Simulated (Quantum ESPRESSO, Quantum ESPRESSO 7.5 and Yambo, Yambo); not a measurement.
## Excitons of InP (P6_3mc): kernels and approximations

Aim: follow the lowest exciton of InP (P6_3mc) as the mesh is refined.

Calculated with Quantum ESPRESSO 7.5 and Yambo 5.3.0; LDA and many-body steps on it, plane waves.

### Step 1. Starting point

Symmetry: P6_3mc, No. 186, hexagonal system. Conventional cell: a = 4.168 Å, b = 4.168 Å, c = 6.840 Å, α = 90.00°, β = 90.00°, γ = 120.00°. Nearest to In lie 4 P at 2.55 to 2.56 Å. Nearest to P lie 4 In at 2.55 to 2.56 Å. Farther neighbours are not listed.

The cell and positions are those that the Materials Project relaxed with its own functionals (PBE, PBE+U or r2SCAN), kept fixed. This is not the form that InP usually takes at ambient conditions.

### Step 2. Empty states on the mesh, 6×6×4 mesh, 96 bands

This step: Quantum ESPRESSO 7.5; DFT, LDA, plane waves, norm-conserving pseudopotentials.

The sums over transitions need many empty states on a uniform mesh; this step solves for them.

Contents of pw.in:

```
&control
  calculation = 'nscf'
  prefix = 'x'
  outdir = 'o'
  pseudo_dir = 'pseudo'
/
&system
  ibrav = 0
  nat = 4
  ntyp = 2
  ecutwfc = 80.0
  nbnd = 96
  force_symmorphic = .true.
/
&electrons
  conv_thr = 1e-9
  electron_maxstep = 80
  diago_full_acc = .true.
  diago_thr_init = 5e-6
/
ATOMIC_SPECIES
  In 114.82 In.upf
  P 30.974 P.upf
CELL_PARAMETERS angstrom
  4.1681106533 -0.0000000000 0.0000000000
  -2.0840553266 3.6096897115 0.0000000000
  0.0000000000 0.0000000000 6.8399900700
ATOMIC_POSITIONS crystal
  In 0.6666666667 0.3333333333 0.5001962500
  In 0.3333333333 0.6666666667 0.0001962500
  P 0.6666666667 0.3333333333 0.8748047500
  P 0.3333333333 0.6666666667 0.3748047500
K_POINTS automatic
  6 6 4 0 0 0
```

Command:

```console
> OMP_NUM_THREADS=1 mpirun -n 4 pw.x -nk 4 -in pw.in > pw.out
```

The log of the run:

```text
Program PWSCF v.7.5 starts

     This program is part of the open-source Quantum ESPRESSO suite
     for quantum simulation of materials; please cite
         "P. Giannozzi et al., J. Phys.:Condens. Matter 21 395502 (2009);
         "P. Giannozzi et al., J. Phys.:Condens. Matter 29 465901 (2017);
         "P. Giannozzi et al., J. Chem. Phys. 152 154105 (2020);
     in publications or presentations arising from this work. More details at

     Atomic positions and unit cell read from directory:
     o/x.save/

     Message from routine setup:
[...]
-106.9257-106.9257 -65.5161 -65.5161 -65.5152 -65.5152 -65.5152 -65.5152
[...]
40.7384  40.7384  40.9305  40.9305  41.3349  41.3349  43.0349  43.0349
    43.0349  43.0349  43.5673  43.5673  45.1159  45.1159  45.1159  45.1160

          k = 0.0000 0.1925 0.0000 (  8407 PWs)   bands (ev):

     [... further k-points ...]

     highest occupied, lowest unoccupied level (ev):     7.7971    8.2138

     XML data file, pseudopotentials, collected wavefunctions

=------------------------------------------------------------------------------=
   JOB DONE.
=------------------------------------------------------------------------------=
```

Run time: 35 s. Hardware: 4 MPI ranks of Arm Neoverse V1, shared host; peak memory 0.53 GiB.

This step gave:

```
gap                                                           : 0.4168 eV
k of the valence top                                          : 0, 0, 0
k of the conduction bottom                                    : 0, 0, 0
least direct gap                                              : 0.4168 eV
k points computed                                             : 24
lowest point of the top converged band, above the valence top : 37.32 eV
```

On this mesh the gap is 0.417 eV.

The density comes from a self-consistent run that is not shown.

### Step 3. Conversion and set-up

This step: Yambo 5.3.0; conversion and set-up on LDA, plane waves, norm-conserving pseudopotentials.

The states are converted to the many-body program's format and the q mesh is built.

Command:

```console
> (cd o/x.save; p2y > p2y.log; mv SAVE ../..); yambo > setup.log
```

The log of the run:

```text
 Yambo, version 5.3.0

 [02] CORE Variables Setup
 =========================

  [02.01] Unit cells
  ==================

  Cell kind             :  HCP
  Atoms in the cell     :  In  P
  number of In atoms    :  2
  number of P  atoms    :  2

  List of atomic masses
  Mass of In    :  114.8200
  Mass of P     :  30.97400

  List of atomic coordinates    : [cc]
  In1       :  3.938294  2.273775  6.465391  order 1
  In2       : -0.33084E-09   4.5475      0.25367E-02  order 2
  P1       :   3.93829   2.27377  11.30747  order 3
[...]
Q [ 1]         [rlu]:  0.000000  0.000000  0.000000
 Q [ 2]         [rlu]:  0.000000  0.000000  0.250000
 Q [ 3]         [rlu]:  0.000000  0.000000 -0.500000
[...]
Q [ 8]         [rlu]:  0.36670E-16  0.33333      0.25000
 Q [ 9]         [rlu]:  0.36670E-16  0.33333     -0.50000
 Q [10]         [rlu]: -0.55006E-16 -0.50000       0.0000
     [... 12 further rows ...]
 Q [23]         [rlu]: -0.36670E-16 -0.33333      0.25000
 Q [24]         [rlu]: -0.166667 -0.333333  0.250000

  [03.01] X indexes
  =================

   [03.01.01] Sigma indexes
   ========================

 [06] Game Over & Game summary
```

### Step 4. Screening and self-energy, 6×6×4 mesh, 96 bands, screening to 88.4 eV

G0W0 replaces the xc potential by the self-energy, built once from these orbitals. Only a window of levels is corrected, while the sums run over the empty bands that the input names.

This step: G0W0 on LDA, plane waves, norm-conserving pseudopotentials.

Contents of gw1.in:

```
HF_and_locXC
gw0
dyson
ppa
em1d
rim_cut
RandQpts= 1000000
RandGvec= 1 RL
EXXRLvcs= 80 Ry
VXCRLvcs= 320 Ry
Chimod= "HARTREE"
% BndsRnXp
 1 | 96 |
%
NGsBlkXp= 6.5 Ry
% LongDrXp
 1 | 1 | 1 |
%
% GbndRnge
 1 | 96 |
%
DysSolver= "n"
ExtendOut
PPAPntXp= 27.21138 eV
% QPkrange
 1 | 1 | 25 | 28 |
%
```

Command:

```console
> OMP_NUM_THREADS=1 mpirun -n 4 yambo -F gw1.in -J gw1 -C gw1 > gw1.log
```

The log of the run:

```text
 Yambo, version 5.3.0

 [02] CORE Variables Setup
 =========================

  [... cell, symmetries and grids as in the set-up ...]

  [02.05] Energies & Occupations
  ==============================

  [X] === General ===
  [X] Electronic Temperature                        :  0.000000  0.000000 [eV K]
  [X] Bosonic    Temperature                        :  0.000000  0.000000 [eV K]
  [X] Finite Temperature mode                       : no
  [X] El. density                                   :  0.50529E+24 [cm-3]
[...]
Sc/G damping                                     :  0.100000 ev
   Sc bands terminator                              : no
   Sx RL components                                 :   8461

   QP @ state[ 1 ] K range                          :  1  1
   QP @ state[ 1 ] b range                          :  25  28
   GF energies kind                                 : Slater exchange(X)+Perdew & Wang(C)
   GF WF`s kind                                     : Slater exchange(X)+Perdew & Wang(C)
   Xs energies kind                                 : Slater exchange(X)+Perdew & Wang(C)
   Xs WF`s kind                                     : Slater exchange(X)+Perdew & Wang(C)

 [11] Game Over & Game summary
```

Hardware: 4 MPI ranks.

Numbers from this step:

```yaml
g0w0_gap_on_the_points_computed: 1.304 eV
starting_gap_on_the_mesh: 0.4168 eV
k_of_the_valence_top: 0, 0, 0
k_of_the_conduction_bottom: 0, 0, 0
least_direct_g0w0_gap_on_the_computed_points: 1.304 eV
```

The gap on the mesh goes from 0.42 eV to 1.30 eV, a correction of +0.89 eV.

The gap opens by 0.887 eV; the next steps shift the empty bands rigidly by 0.887 eV.

### Step 5. Empty states on the mesh, 6×6×4 mesh, 50 bands

This step: Quantum ESPRESSO 7.5; DFT, LDA, plane waves, norm-conserving pseudopotentials.

pw.in: that of step 2 with these lines changed.

```diff
@@ -11,3 +11,3 @@
   ecutwfc = 80.0
-  nbnd = 96
+  nbnd = 50
   force_symmorphic = .true.
```

Command:

```console
> OMP_NUM_THREADS=1 mpirun -n 4 pw.x -nk 4 -in pw.in > pw.out
```

The log of the run:

```text
[banner, memory and clock lines left out]
Program PWSCF v.7.5 starts

     Atomic positions and unit cell read from directory:
     o/x.save/

     Message from routine setup:
     using ibrav=0 with symmetry is DISCOURAGED, use correct ibrav instead

     G-vector sticks info

     bravais-lattice index     =            0
     lattice parameter (alat)  =       7.8766  a.u.
     unit-cell volume          =     694.4823 (a.u.)^3
     number of atoms/cell      =            4
     number of atomic types    =            2
     number of electrons       =        52.00
[...]
-106.9257-106.9257 -65.5162 -65.5160 -65.5152 -65.5152 -65.5152 -65.5152
[...]
24.6951  24.6951

          k = 0.0000 0.0000-0.3047 (  8364 PWs)   bands (ev):

  -106.9257-106.9257 -65.5161 -65.5161 -65.5152 -65.5152 -65.5152 -65.5152
[...]
12.7948  12.7948  16.4246  16.4246  17.2386  17.2386  17.2386  17.2386
    19.9070  19.9070  19.9070  19.9070  20.6899  20.6899  22.2856  22.2856
    26.5940  26.5940

          k = 0.0000 0.1925 0.0000 (  8407 PWs)   bands (ev):

     [... further k-points ...]

     highest occupied, lowest unoccupied level (ev):     7.7971    8.2138

     XML data file, pseudopotentials, collected wavefunctions
```

Elapsed: 16 s, on 4 MPI ranks; peak memory 0.4 GiB; 62 s of CPU time.

This step gave:

| Item | Value |
| --- | --- |
| gap | 0.4168 eV |
| k of the valence top | 0, 0, 0 |
| k of the conduction bottom | 0, 0, 0 |
| least direct gap | 0.4168 eV |
| k points computed | 24 |
| lowest point of the top converged band, above the valence top | 15.90 eV |

On this mesh the gap is 0.417 eV.

### Step 6. Conversion and set-up

This step: Yambo 5.3.0; conversion and set-up on LDA, plane waves, norm-conserving pseudopotentials.

Command:

```console
> (cd o/x.save; p2y > p2y.log; mv SAVE ../..); yambo > setup.log
```

The log of the run:

```text
 Yambo, version 5.3.0

 [02] CORE Variables Setup
 =========================

  [02.01] Unit cells
  ==================

  Cell kind             :  HCP
  Atoms in the cell     :  In  P
  number of In atoms    :  2
  number of P  atoms    :  2

  List of atomic masses
  Mass of In    :  114.8200
  Mass of P     :  30.97400

  List of atomic coordinates    : [cc]
  In1       :  3.938294  2.273775  6.465391  order 1
  In2       : -0.33084E-09   4.5475      0.25367E-02  order 2
  P1       :   3.93829   2.27377  11.30747  order 3
[...]
Q [ 1]         [rlu]:  0.000000  0.000000  0.000000
 Q [ 2]         [rlu]:  0.000000  0.000000  0.250000
 Q [ 3]         [rlu]:  0.000000  0.000000 -0.500000
[...]
Q [ 8]         [rlu]:  0.36670E-16  0.33333      0.25000
 Q [ 9]         [rlu]:  0.36670E-16  0.33333     -0.50000
 Q [10]         [rlu]: -0.55006E-16 -0.50000       0.0000
     [... 12 further rows ...]
 Q [23]         [rlu]: -0.36670E-16 -0.33333      0.25000
 Q [24]         [rlu]: -0.166667 -0.333333  0.250000

  [03.01] X indexes
  =================

   [03.01.01] Sigma indexes
   ========================

 [06] Game Over & Game summary
```

[end of part 1 of 4]

[Paths, hosts, dates, memory and timing lines, banners, echoed tables and standing remarks are left out of the program output.]

[Logs are printed without paths, hosts, clocks, repeated set-up lines and the standing remarks that a program may print on its own settings, such as how far it seeks lower states.]

[Runs of the session that timed out or met a known fault of the program may be left out.]

[Hosts, paths, dates, database ids (printed as entryN), source tags and the programs' standing remarks are cut or masked in the printed files.]
